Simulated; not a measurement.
**The substitutional impurity Mo_B in BP (F-43m) at charge 0**

Aim: the structure, spin and electronic states of Mo_B in BP (F-43m) with charge 0. The model is a cell of 54 host atoms with 1 B taken out and 1 Mo put in.

Method: plane-wave PAW DFT, r2SCAN; relaxation and single points of a defect supercell.

## 1. Set-up

The cell holds 54 atoms: 26 B, 27 P and 1 Mo. Its edges and angles: a = 9.623 Å, b = 9.623 Å, c = 9.623 Å, α = 60.0°, β = 60.0°, γ = 60.0°. It derives from BP (space group F-43m). Nearest the centre at fractional (0.667, 0.333, 0.667): Mo47 at 0.00 Å, P22 at 1.96 Å, P40 at 1.96 Å, P24 at 1.96 Å, P28 at 1.96 Å, B41 at 3.21 Å, B35 at 3.21 Å, B29 at 3.21 Å.

The host's dielectric constants go in as inputs: 9.31 for the electrons alone, 9.42 with the ions, computed on the host (DFPT, PBEsol, on the r2SCAN cell), and a cell off the functional's own equilibrium shifts the ionic part.

The cell's shortest repeat is 9.6 Å.

Spin is on, and the cell's moment is fixed at 3 μB.

## 2. Relaxing the atoms, r2SCAN

Random displacements of about 0.05 Å break the site symmetry at the start, so that the relaxation can reach a distorted minimum if there is one. Forces are taken on a 2×2×2 shifted mesh. The moment is locked at 3 μB to get this spin state; other moments, where tried, are runs of their own.

File q0_M3.relax/input.yaml:

```yaml
crystal:
  lattice:
    - [0.0, 6.80455623, 6.80455623]
    - [6.80455623, 0.0, 6.80455623]
    - [6.80455623, 6.80455623, 0.0]
  atoms:
    - { symbol: B, position: [0.0, 0.0, 0.0] }
    - { symbol: P, position: [0.25, 0.25, 0.25] }
    - { symbol: B, position: [0.0, 0.0, 0.33333333] }
    - { symbol: P, position: [0.25, 0.25, 0.58333333] }
    - { symbol: B, position: [0.0, 0.0, 0.66666667] }
    - { symbol: P, position: [0.25, 0.25, 0.91666667] }
    - { symbol: B, position: [0.0, 0.33333333, 0.0] }
    - { symbol: P, position: [0.25, 0.58333333, 0.25] }
    - { symbol: B, position: [0.0, 0.33333333, 0.33333333] }
    - { symbol: P, position: [0.25, 0.58333333, 0.58333333] }
    - { symbol: B, position: [0.0, 0.33333333, 0.66666667] }
    - { symbol: P, position: [0.25, 0.58333333, 0.91666667] }
    - { symbol: B, position: [0.0, 0.66666667, 0.0] }
    - { symbol: P, position: [0.25, 0.91666667, 0.25] }
    - { symbol: B, position: [0.0, 0.66666667, 0.33333333] }
    - { symbol: P, position: [0.25, 0.91666667, 0.58333333] }
    - { symbol: B, position: [0.0, 0.66666667, 0.66666667] }
    - { symbol: P, position: [0.25, 0.91666667, 0.91666667] }
    - { symbol: B, position: [0.33333333, 0.0, 0.0] }
    - { symbol: P, position: [0.58333333, 0.25, 0.25] }
    - { symbol: B, position: [0.33333333, 0.0, 0.33333333] }
    - { symbol: P, position: [0.58333333, 0.25, 0.58333333] }
    - { symbol: B, position: [0.33333333, 0.0, 0.66666667] }
    - { symbol: P, position: [0.58333333, 0.25, 0.91666667] }
    - { symbol: B, position: [0.33333333, 0.33333333, 0.0] }
    - { symbol: P, position: [0.58333333, 0.58333333, 0.25] }
    - { symbol: B, position: [0.33333333, 0.33333333, 0.33333333] }
    - { symbol: P, position: [0.58333333, 0.58333333, 0.58333333] }
    - { symbol: B, position: [0.33333333, 0.33333333, 0.66666667] }
    - { symbol: P, position: [0.58333333, 0.58333333, 0.91666667] }
    - { symbol: B, position: [0.33333333, 0.66666667, 0.0] }
    - { symbol: P, position: [0.58333333, 0.91666667, 0.25] }
    - { symbol: B, position: [0.33333333, 0.66666667, 0.33333333] }
    - { symbol: P, position: [0.58333333, 0.91666667, 0.58333333] }
    - { symbol: B, position: [0.33333333, 0.66666667, 0.66666667] }
    - { symbol: P, position: [0.58333333, 0.91666667, 0.91666667] }
    - { symbol: B, position: [0.66666667, 0.0, 0.0] }
    - { symbol: P, position: [0.91666667, 0.25, 0.25] }
    - { symbol: B, position: [0.66666667, 0.0, 0.33333333] }
    - { symbol: P, position: [0.91666667, 0.25, 0.58333333] }
    - { symbol: B, position: [0.66666667, 0.0, 0.66666667] }
    - { symbol: P, position: [0.91666667, 0.25, 0.91666667] }
    - { symbol: B, position: [0.66666667, 0.33333333, 0.0] }
    - { symbol: P, position: [0.91666667, 0.58333333, 0.25] }
    - { symbol: B, position: [0.66666667, 0.33333333, 0.33333333] }
    - { symbol: P, position: [0.91666667, 0.58333333, 0.58333333] }
    - { symbol: Mo, position: [0.66666667, 0.33333333, 0.66666667], spin: 3.0 }
    - { symbol: P, position: [0.91666667, 0.58333333, 0.91666667] }
    - { symbol: B, position: [0.66666667, 0.66666667, 0.0] }
    - { symbol: P, position: [0.91666667, 0.91666667, 0.25] }
    - { symbol: B, position: [0.66666667, 0.66666667, 0.33333333] }
    - { symbol: P, position: [0.91666667, 0.91666667, 0.58333333] }
    - { symbol: B, position: [0.66666667, 0.66666667, 0.66666667] }
    - { symbol: P, position: [0.91666667, 0.91666667, 0.91666667] }
  host:
    repeats: [3, 3, 3]
    atoms:
      - { symbol: B, position: [0.0, 0.0, 0.0] }
      - { symbol: P, position: [0.75, 0.75, 0.75] }
basis:
  ecutwfc: 500
  xc_grid: 2
hamiltonian:
  xc: r2scan
  pseudopotentials: { kind: paw, paw: { folder: soft_1 } }
kpoints:
  mp_grid: { grid: [2, 2, 2], shift: [0.5, 0.5, 0.5] }
magnetization:
  spin_polarized: true
  initial_magnetization: 3
  spin_locking: { lock_magnetization: hard }
scf:
  occupations: { method: fixed }
  max_iter: 100
output:
  forces: true
  charged_corrections:
    epsilon: 9.31
    static_epsilon: 9.42
    defect_position: [0.666667, 0.333333, 0.666667]
relax:
  f_tol: 0.02
  max_steps: 80
  random_displacement: { amplitude: 0.05, seed: 268 }
checkpoint:
  write: "../q0_M3.relax.run"
  compress: false
  write_wavefunctions: true
  write_every: 100000
```

Run with:

```console
$ dft run input.yaml --threads 4 --pin off --max-ram 7536MiB --backend cpu --events-out ev --progress --plain --runs-dir out
```

Numbers of over 12 decimals in the logs are rounded to 6 here.

Output:

```text
[... repeated set-up lines and file paths are left out, and long positions are rounded to six places ...]
Warning: This run holds its total moment fixed (magnetization.spin_locking.lock_magnetization: hard) and mixes its density by anderson or broyden (scf.mixing.algorithm, typed or taken by auto). [...]
Engine: dft, aarch64-unknown-linux-gnu
Pseudopotentials: kind: paw
Pseudopotential: B, paw, valence charge 3, recommended cutoff 500 eV (meta_gga), soft_1/B.paw
Pseudopotential: P, paw, valence charge 5, recommended cutoff 500 eV (meta_gga), soft_1/P.paw
Pseudopotential: Mo, paw, valence charge 14, recommended cutoff 500 eV (meta_gga), soft_1/Mo.paw
Functional definition: r2SCAN
  parameter k0 = 0.174
  parameter k1 = 0.065
  parameter a1 = 4.9479
  exchange = r2scan_x(k0 = k0, k1 = k1, a1 = a1)
  correlation = r2scan_c
Crystal: 54 atoms, lattice volume = 630.129 Å³
Basis set: ecut = 500 eV, 16049 PW (Γ), exchange–correlation on 144×144×144 points (8 copies of the dense FFT grid, shifted against one another)
Bands: 169, of which v1, the nominal top of the filled ones, is band 114 counted from 1 (113 counted from 0)
Symmetry: 1 space group operations
k-points: 4 of 8 (time reversal used)
Non-local potential: B, projectors of the file, l = 0: 2, l = 1: 2, l = 2: 1
Non-local potential: P, projectors of the file, l = 0: 2, l = 1: 2, l = 2: 1
Non-local potential: Mo, projectors of the file, l = 0: 3, l = 1: 2, l = 2: 2, l = 3: 1
PAW form: soft (Blöchl's): semilocal exchange-correlation on the pseudo side does not see the compensation charge
PAW frozen core: B, regenerated for the run's functional (the file was generated under x = pbe(κ = 0.804, μ = 0.219515), c = pbe(β = 0.066725))
PAW frozen core: P, regenerated for the run's functional (the file was generated under x = pbe(κ = 0.804, μ = 0.219515), c = pbe(β = 0.066725))
PAW frozen core: Mo, regenerated for the run's functional (the file was generated under x = pbe(κ = 0.804, μ = 0.219515), c = pbe(β = 0.066725))
PAW one-centre angular grid: B, 302 points (default); XC on 223 of its mesh's 2233 points in the sphere
PAW one-centre angular grid: P, 302 points (default); XC on 160 Gauss nodes
PAW one-centre angular grid: Mo, 590 points (default); XC on 160 Gauss nodes
Initial density: superposition of atomic densities (chi_scale 0.1, normalization cell)
Starting moments: Σ|m| = 3 μB on 1 of 54 sites
Initial wavefunctions: pseudopotential atomic-orbital guess
Functional: x = r2scan, c = r2scan; τ floored in thin density (d = 2e-4 eV/Å³)
SCF iter   1: F=—  HF=-29557.184981 eV  |F-HF|=—  |Δ(HF+E_count)|=         —  Δρ=4.57e-2 (↑4.57e-2 ↓4.48e-2)  dr2=4.70e1  dr2_τ=1.51e0  dr2_m=1.61e0  M=3.000 μB ∫|m|=3.022 μB  β_m=1.20  ethr=3.10e-3  ⟨swp⟩=6.2  Hψ=5041  notcnv=0  defer=410
preconditioner: auto → Resta (q_TF=auto, 2.301 Å⁻¹)  ε∞=4.6  [insulator: Δε(μ)=0.030 eV  Ē_g=11.518 eV  n_scr=136 (ndim 8)  ℏωp=21.9 eV  f_vac=0.000  ε∞_Penn≈4.6]
spin=Collinear: Resta preconditioning applied to the charge; magnetization (m = ρ↑ − ρ↓) channel mixes plain (no charge-response kernel on spin).
SCF iter   2: F=—  HF=-29552.083315 eV  |F-HF|=—  |Δ(HF+E_count)|=    5.10e0  Δρ=2.94e-2 (↑2.94e-2 ↓2.94e-2)  dr2=2.15e1  dr2_τ=5.61e-2  dr2_m=8.85e-3  M=3.000 μB ∫|m|=3.077 μB  β_m=1.20  ethr=3.10e-3  ⟨swp⟩=2.9  Hψ=2361  notcnv=0  defer=423  κ⁻¹=1.0e0(r=1)
SCF iter   3: F=—  HF=-29549.193303 eV  |F-HF|=—  |Δ(HF+E_count)|=    2.89e0  Δρ=1.27e-2 (↑1.27e-2 ↓1.26e-2)  dr2=3.66e0  dr2_τ=1.99e-2  dr2_m=2.14e-2  M=3.000 μB ∫|m|=3.158 μB  β_m=1.20  ethr=3.10e-3  ⟨swp⟩=2.0  Hψ=1758  notcnv=0  defer=420  κ⁻¹=1.5e-1(r=2)
SCF iter   4: F=—  HF=-29548.986032 eV  |F-HF|=—  |Δ(HF+E_count)|=   2.07e-1  Δρ=5.15e-3 (↑5.15e-3 ↓5.10e-3)  dr2=6.93e-1  dr2_τ=2.18e-3  dr2_m=6.93e-4  M=3.000 μB ∫|m|=3.132 μB  β_m=1.20  ethr=1.61e-3  ⟨swp⟩=3.0  Hψ=1870  notcnv=0  defer=426  κ⁻¹=9.3e-3(r=3)
SCF iter   5: F=—  HF=-29548.956835 eV  |F-HF|=—  |Δ(HF+E_count)|=   2.92e-2  Δρ=1.50e-3 (↑1.50e-3 ↓1.46e-3)  dr2=5.61e-2  dr2_τ=3.50e-4  dr2_m=7.55e-4  M=3.000 μB ∫|m|=3.092 μB  β_m=1.20  ethr=3.05e-4  ⟨swp⟩=3.0  Hψ=1903  notcnv=0  defer=427  κ⁻¹=2.6e-3(r=4)
SCF iter   6: F=—  HF=-29548.966909 eV  |F-HF|=—  |Δ(HF+E_count)|=   1.01e-2  Δρ=7.78e-4 (↑7.68e-4 ↓7.78e-4)  dr2=9.01e-3  dr2_τ=2.33e-4  dr2_m=6.04e-5  M=3.000 μB ∫|m|=3.100 μB  β_m=1.20  ethr=2.47e-5  ⟨swp⟩=3.1  Hψ=1983  notcnv=0  defer=428  κ⁻¹=2.7e-4(r=5)
SCF iter   7: F=—  HF=-29548.969787 eV  |F-HF|=—  |Δ(HF+E_count)|=   2.88e-3  Δρ=4.34e-4 (↑4.25e-4 ↓4.34e-4)  dr2=2.32e-3  dr2_τ=6.57e-5  dr2_m=1.33e-5  M=3.000 μB ∫|m|=3.111 μB  β_m=1.20  ethr=3.97e-6  ⟨swp⟩=2.9  Hψ=2193  notcnv=0  defer=428  κ⁻¹=4.2e-5(r=6)
SCF iter   8: F=—  HF=-29548.970954 eV  |F-HF|=—  |Δ(HF+E_count)|=   1.17e-3  Δρ=1.98e-4 (↑1.98e-4 ↓1.95e-4)  dr2=4.58e-4  dr2_τ=1.31e-5  dr2_m=2.99e-6  M=3.000 μB ∫|m|=3.110 μB  β_m=1.20  ethr=1.02e-6  ⟨swp⟩=3.0  Hψ=1860  notcnv=0  defer=428  κ⁻¹=1.9e-5(r=7)
SCF iter   9: F=—  HF=-29548.971314 eV  |F-HF|=—  |Δ(HF+E_count)|=   3.60e-4  Δρ=4.65e-5 (↑4.65e-5 ↓4.63e-5)  dr2=4.46e-5  dr2_τ=3.19e-7  dr2_m=3.49e-7  M=3.000 μB ∫|m|=3.109 μB  β_m=1.20  ethr=2.02e-7  ⟨swp⟩=3.0  Hψ=1923  notcnv=0  defer=428  κ⁻¹=1.4e-6(r=8)
SCF iter  10: F=-29548.971316 eV  HF=-29548.971321 eV  |F-HF|=4.29e-6  |Δ(HF+E_count)|=   6.64e-6  Δρ=1.83e-5 (↑1.77e-5 ↓1.83e-5)  dr2=6.50e-6  dr2_τ=1.58e-7  dr2_m=1.38e-7  M=3.000 μB ∫|m|=3.108 μB  ethr=4.41e-9  ⟨swp⟩=4.5  Hψ=3771  notcnv=0
SCF 1 converged in 10 iterations: F = -29548.971316 eV  dr2 = 6.50e-6
  greatest PAW one-centre occupation: 1.002 electrons in one spin orbital (limit 2), on the Mo atom at site 46 (counted from 0), in its partial waves of l = 1
relax step   1: F+E_penalty+E_count = -29548.97131627 eV  Δ(F+E_penalty+E_count) = +0.000e0 eV  max|allowed force component| = 8.373e0 eV/Å  Δτ_max = 0.0000 Å  (10 SCF iters, dr2 threshold 1.00e-5 eV, accepted)
[... the SCF cycles and remarks between the steps are left out from here to the last step ...]
relax step   2: F+E_penalty+E_count = -29554.45586567 eV  Δ(F+E_penalty+E_count) = -5.485e0 eV  max|allowed force component| = 2.593e0 eV/Å  Δτ_max = 0.1948 Å  (7 SCF iters, dr2 threshold 1.00e-4 eV, accepted)
relax step   3: F+E_penalty+E_count = -29555.69411478 eV  Δ(F+E_penalty+E_count) = -1.238e0 eV  max|allowed force component| = 3.711e-1 eV/Å  Δτ_max = 0.1464 Å  (7 SCF iters, dr2 threshold 1.00e-4 eV, accepted)
relax step   4: F+E_penalty+E_count = -29555.71737462 eV  Δ(F+E_penalty+E_count) = -2.326e-2 eV  max|allowed force component| = 4.714e-2 eV/Å  Δτ_max = 0.0211 Å  (6 SCF iters, dr2 threshold 8.61e-6 eV, accepted)
relax step   5: F+E_penalty+E_count = -29555.71815448 eV  Δ(F+E_penalty+E_count) = -7.799e-4 eV  max|allowed force component| = 2.500e-2 eV/Å  Δτ_max = 0.0059 Å  (7 SCF iters, accepted)
SCF iter   1: F=—  HF=-29555.716713 eV  |F-HF|=—  |Δ(HF+E_count)|=         —  Δρ=2.53e-4 (↑2.53e-4 ↓2.34e-4)  dr2=1.87e-4  dr2_τ=7.52e-4  dr2_m=2.67e-4  M=3.000 μB ∫|m|=3.148 μB  β_m=1.20  ethr=1.23e-6  ⟨swp⟩=5.0  Hψ=2742  notcnv=0  defer=428
SCF iter   2: F=—  HF=-29555.718610 eV  |F-HF|=—  |Δ(HF+E_count)|=   1.90e-3  Δρ=9.74e-5 (↑9.74e-5 ↓8.66e-5)  dr2=1.06e-4  dr2_τ=1.90e-6  dr2_m=4.23e-6  M=3.000 μB ∫|m|=3.148 μB  β_m=1.20  ethr=8.23e-8  ⟨swp⟩=3.0  Hψ=2389  notcnv=0  defer=428  κ⁻¹=1.0e0(r=1)
SCF iter   3: F=—  HF=-29555.718630 eV  |F-HF|=—  |Δ(HF+E_count)|=   1.99e-5  Δρ=6.61e-5 (↑6.57e-5 ↓6.61e-5)  dr2=5.74e-5  dr2_τ=1.02e-6  dr2_m=7.97e-8  M=3.000 μB ∫|m|=3.148 μB  β_m=1.20  ethr=4.65e-8  ⟨swp⟩=2.0  Hψ=1855  notcnv=0  defer=428  κ⁻¹=1.2e-2(r=2)
SCF iter   4: F=—  HF=-29555.718396 eV  |F-HF|=—  |Δ(HF+E_count)|=   2.34e-4  Δρ=2.24e-5 (↑2.06e-5 ↓2.24e-5)  dr2=5.47e-6  dr2_τ=1.56e-7  dr2_m=1.54e-7  M=3.000 μB ∫|m|=3.148 μB  β_m=1.20  ethr=2.53e-8  ⟨swp⟩=2.0  Hψ=1852  notcnv=0  defer=428  κ⁻¹=3.0e-3(r=3)
SCF iter   5: F=—  HF=-29555.718399 eV  |F-HF|=—  |Δ(HF+E_count)|=   2.76e-6  Δρ=6.76e-6 (↑6.55e-6 ↓6.76e-6)  dr2=8.57e-7  dr2_τ=1.18e-8  dr2_m=1.59e-8  M=3.000 μB ∫|m|=3.148 μB  β_m=1.20  ethr=2.41e-9  ⟨swp⟩=2.5  Hψ=1862  notcnv=0  defer=428  κ⁻¹=4.8e-4(r=4)
SCF iter   6: F=—  HF=-29555.718399 eV  |F-HF|=—  |Δ(HF+E_count)|=   2.28e-7  Δρ=3.08e-6 (↑3.08e-6 ↓2.62e-6)  dr2=1.30e-7  dr2_τ=2.30e-9  dr2_m=5.41e-9  M=3.000 μB ∫|m|=3.148 μB  β_m=1.20  ethr=3.77e-10  ⟨swp⟩=2.5  Hψ=1861  notcnv=0  defer=428  κ⁻¹=8.2e-5(r=5)
SCF iter   7: F=-29555.718399 eV  HF=-29555.718399 eV  |F-HF|=1.85e-8  |Δ(HF+E_count)|=   9.78e-8  Δρ=1.42e-6 (↑1.42e-6 ↓1.28e-6)  dr2=2.59e-8  dr2_τ=4.89e-10  dr2_m=6.12e-10  M=3.000 μB ∫|m|=3.148 μB  ethr=4.41e-11  ⟨swp⟩=4.5  Hψ=3556  notcnv=0
SCF 6 converged in 7 iterations: F = -29555.718399 eV  dr2 = 2.59e-8
relax step   6: F+E_penalty+E_count = -29555.71839901 eV  Δ(F+E_penalty+E_count) = -2.445e-4 eV  max|allowed force component| = 1.701e-2 eV/Å  Δτ_max = 0.0062 Å  (7 SCF iters, accepted)
NSCF: frozen V_eff on 4 k-points
the band table was solved once a step of the walk had ended and its energy, with any forces and stress, was formed, with the checks that follow a solve (8272 applications of the Hamiltonian). They found nothing against the state; [...]
iter 1 solved again at ethr=1.14e-11 eV; its pass at ethr=3.10e-3 eV (dr2=2.60e-8 eV) is discarded
SCF iter   1: F=—  HF=-29555.718399 eV  |F-HF|=—  |Δ(HF+E_count)|=         —  Δρ=1.42e-6 (↑1.42e-6 ↓1.28e-6)  dr2=2.60e-8  dr2_τ=4.90e-10  dr2_m=6.11e-10  M=3.000 μB ∫|m|=3.148 μB  β_m=1.20  ethr=1.14e-11  ⟨swp⟩=1.0  Hψ=3776  notcnv=0
SCF iter   2: F=-29555.718399 eV  HF=-29555.718399 eV  |F-HF|=1.04e-8  |Δ(HF+E_count)|=   1.17e-8  Δρ=1.02e-6 (↑1.02e-6 ↓9.71e-7)  dr2=1.48e-8  dr2_τ=2.46e-10  dr2_m=5.77e-11  M=3.000 μB ∫|m|=3.148 μB  ethr=1.14e-11  ⟨swp⟩=3.0  Hψ=3196  notcnv=0
SCF 7 converged in 2 iterations: F = -29555.718399 eV  dr2 = 1.48e-8
NSCF: frozen V_eff on 4 k-points
the band table was solved once a step of the walk had ended and its energy, with any forces and stress, was formed, with the checks that follow a solve (4961 applications of the Hamiltonian). They found nothing against the state; [...]
SCF converged after 2 iterations
Stability not checked: this state was not tested for a lower state beside it, because the mixer in use, unlike msr1, does not test its closes by its own steps (another_mixer; see scf.mixing.algorithm and scf.lower_state_search)
Magnetization: 3.0000 μB (115.0000 up, 112.0000 down)
Absolute magnetization: 3.1513 μB (∫|ρ↑−ρ↓|, with the PAW one-centre terms)
Spin contamination: 0.0253 ħ² per cell (⟨S²⟩ above its minimum at these occupations)
Per-site moments (μB) at R_I (Å): [(0.000290402, 0.808985), (0.013277, 0.797111), (0.00136111, 0.808993), [... 51 left out ...]
Free energy (F): -29555.718399 eV
Harris-Foulkes:  -29555.718399 eV  (|F-HF|=1.04e-8)
Internal energy: -29555.718399 eV  (E = F + TS)
E sigma→0 (E₀):  -29555.718399 eV
Fermi energy:    11.003012 (↑ 11.361407, ↓ 9.260258) eV
--- Per-component energies (eV) ---
  E_band       = 377.723155
  E_kinetic    = 3663.236823
  E_local      = -3231.062271  (includes V_loc(G=0)·N_el)
  E_nonlocal   = 1198.339166
  E_hartree    = 1099.284000
  E_xc         = -2888.909414
  E_vxc        = -3160.313379  (∫ρ·V_xc dr)
  E_paw        = -20584.481348  (= ΣΔE_a)
  E_vpaw       = -439.787516  (= ΣTr[D̂ρ^β])
  E_aug_tail   = 0.000031  (compensation charges beyond the density's cutoff)
  E_vtau       = 148.742072  (kinetic-family band-sum trace: ∫τ·v_τ [+ j·A + Jᵃ·Aᵃ] dr)
  E_ewald      = -8808.971947
  E_core_change = -3.153439  (= ΣΔE_core)
  E_smearing   = -0.000000  (= −TS)
  E_closure    = 0.000000  (closes the sum)
  Σ components = -29555.718399   (vs F -29555.718399, Δ=0.00e0)
--- Forces (eV/Å), atoms counted from 1 ---
  atom   1  B     -0.00173339    -0.00051695    -0.00225401
  atom   2  P      0.00293684    -0.00407067    -0.00096282
  [... 19 atoms left out ...]
  atom  22  P     -0.00752309    -0.00257989    -0.00138691
  [... 1 atom left out ...]
  atom  24  P      0.00215642    -0.00161621    -0.00765719
  atom  25  B     -0.00220561    -0.00279006     0.00404471
  [... 2 atoms left out ...]
  atom  28  P     -0.00152018    -0.00806998     0.00336952
  atom  29  B      0.00124836    -0.00352738    -0.00346304
  [... 5 atoms left out ...]
  atom  35  B      0.00064930     0.00013992    -0.00009642
  [... 4 atoms left out ...]
  atom  40  P     -0.00673769    -0.00270371     0.00099717
  atom  41  B     -0.00195114    -0.00021634    -0.00155245
  [... 3 atoms left out ...]
  atom  45  B      0.00010147    -0.00070870    -0.00393500
  [... 1 atom left out ...]
  atom  47  Mo     0.01658825     0.01702218     0.00759350
  [... 7 atoms left out ...]
  max |Σ_I F_I| component: 3.59e-3 eV/Å
--- Band table (eV; the first three rows and the last of 8) ---
  k-point 0 ↑: bands = ["-52.6659", "-26.3495", "-26.3337", "-26.3326", [... 161 left out ...] "16.3587", "16.3589", "16.3948", "16.6915"]
  k-point 1 ↑: bands = ["-52.6659", "-26.3495", "-26.3337", "-26.3326", [... 161 left out ...] "15.9954", "16.1186", "16.1917", "16.2621"]
  [... further k-points left out ...]
--- Relaxed structure (6 steps of the walk, 6 accepted, 0 SCFs on fresh bases) ---
  F+E_penalty+E_count = -29555.71839901 eV   max|allowed force component| = 1.701e-2 eV/Å
  atoms:
    - { symbol: B, position: [0.000953, -0.001246, 0.000122] }
    - { symbol: P, position: [0.250507, 0.249048, 0.249587] }
    [... 19 atoms left out ...]
    - { symbol: P, position: [0.573509, 0.238360, 0.572716] }
    [... 1 atom left out ...]
    - { symbol: P, position: [0.571361, 0.236132, 0.953931] }
    - { symbol: B, position: [0.329199, 0.332934, 0.003674] }
    [... 2 atoms left out ...]
    - { symbol: P, position: [0.571189, 0.619961, 0.570421] }
    - { symbol: B, position: [0.329870, 0.332868, 0.667228] }
    [... 5 atoms left out ...]
    - { symbol: B, position: [0.329134, 0.669304, 0.667348] }
    [... 4 atoms left out ...]
    - { symbol: P, position: [0.955240, 0.235975, 0.570398] }
    - { symbol: B, position: [0.668050, -0.005319, 0.667237] }
    [... 3 atoms left out ...]
    - { symbol: B, position: [0.668064, 0.332881, 0.328986] }
    [... 1 atom left out ...]
    - { symbol: Mo, position: [0.669395, 0.334112, 0.667989] }
    [... 7 atoms left out ...]
```

Wall time 6.6 min (4 threads of Arm Neoverse V1, shared host); peak memory 3.7 GiB; 26 min of CPU time.

The steps of the relaxation:

| step | energy less that of the first step (eV) | largest force component (eV/Å) |
| --- | --- | --- |
| 1 | 0.0000 | 8.3735 |
| 2 | -5.4846 | 2.5932 |
| 3 | -6.7228 | 0.3711 |
| 4 | -6.7461 | 0.0471 |
| 5 | -6.7468 | 0.0250 |
| 6 | -6.7471 | 0.0170 |

The atoms that moved most (Å, from the sites as typed, ahead of the random displacement, the mean shift of all atoms taken out):

| atom | dx | dy | dz | length |
| --- | --- | --- | --- | --- |
| P40 | -0.177 | 0.168 | 0.168 | 0.296 |
| P28 | 0.168 | -0.177 | 0.167 | 0.296 |
| P24 | 0.166 | 0.166 | -0.175 | 0.293 |
| P22 | -0.145 | -0.145 | -0.145 | 0.252 |
| B11 | 0.007 | 0.032 | 0.031 | 0.045 |
| B53 | 0.031 | 0.007 | 0.031 | 0.045 |
| B43 | 0.031 | 0.031 | 0.007 | 0.044 |
| B5 | -0.030 | 0.029 | -0.010 | 0.043 |

The largest force component ends at 0.0170 eV/Å, within the tolerance of 0.02 eV/Å. The energy fell by 6.75 eV, counted from the randomly displaced start.

Neighbours of Mo47 at the end:

| atom | distance (Å) |
| --- | --- |
| P40 | 2.246 |
| P28 | 2.246 |
| P24 | 2.247 |
| P22 | 2.254 |
| B11 | 3.220 |
| B53 | 3.220 |
| B43 | 3.222 |
| B9 | 3.247 |
| B51 | 3.248 |
| B5 | 3.250 |
| B35 | 3.250 |
| B37 | 3.252 |
| B25 | 3.252 |
| B45 | 3.275 |
| B41 | 3.277 |
| B29 | 3.277 |

(Continued in part 2 of 2.)

[Logs are printed without paths, hosts, clocks, repeated set-up lines and the standing remarks that a program may print on its own settings, such as how far it seeks lower states.]

[Hosts, paths, dates, database ids (printed as entryN), source tags and the programs' standing remarks are cut or masked in the printed files.]

[A defect's name tells the site on which it was built; relaxed atoms can leave that site.]

[For some hosts the program warned that the k-mesh of the response run may be too coarse for force constants and the static dielectric constant; such warnings are not shown here.]
